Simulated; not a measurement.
Entries from a set of simulations; values are calculated unless marked as measured.

```
Li (Lithium, Im-3m): lattice thermal conductivity
1.0
    -1.71740    1.71740    1.71740
     1.71740   -1.71740    1.71740
     1.71740    1.71740   -1.71740
Li
1
Direct
  0.00000 0.00000 0.00000
# method: DFT PBE, scalar-relativistic, plane waves, PAW
# program: unnamed code
# settings of one run: cutoff 420 eV, 16×16×16 k-mesh, Methfessel-Paxton occupations, smearing width 0.2 eV
# cost: 5 runs, 16 s in all on 4 threads of Arm Neoverse V1, shared host (the runs of this entry)
# lowest frequency at the solved wavevectors: 0 cm⁻¹
# conductivity: not obtained
```

[Logs are printed without paths, hosts, clocks, repeated set-up lines and the standing remarks that a program may print on its own settings, such as how far it seeks lower states.]

[Hosts, paths, dates, database ids (printed as entryN), source tags and the programs' standing remarks are cut or masked in the printed files.]

[A step with changed settings may run another functional than the one named; its input shows which.]
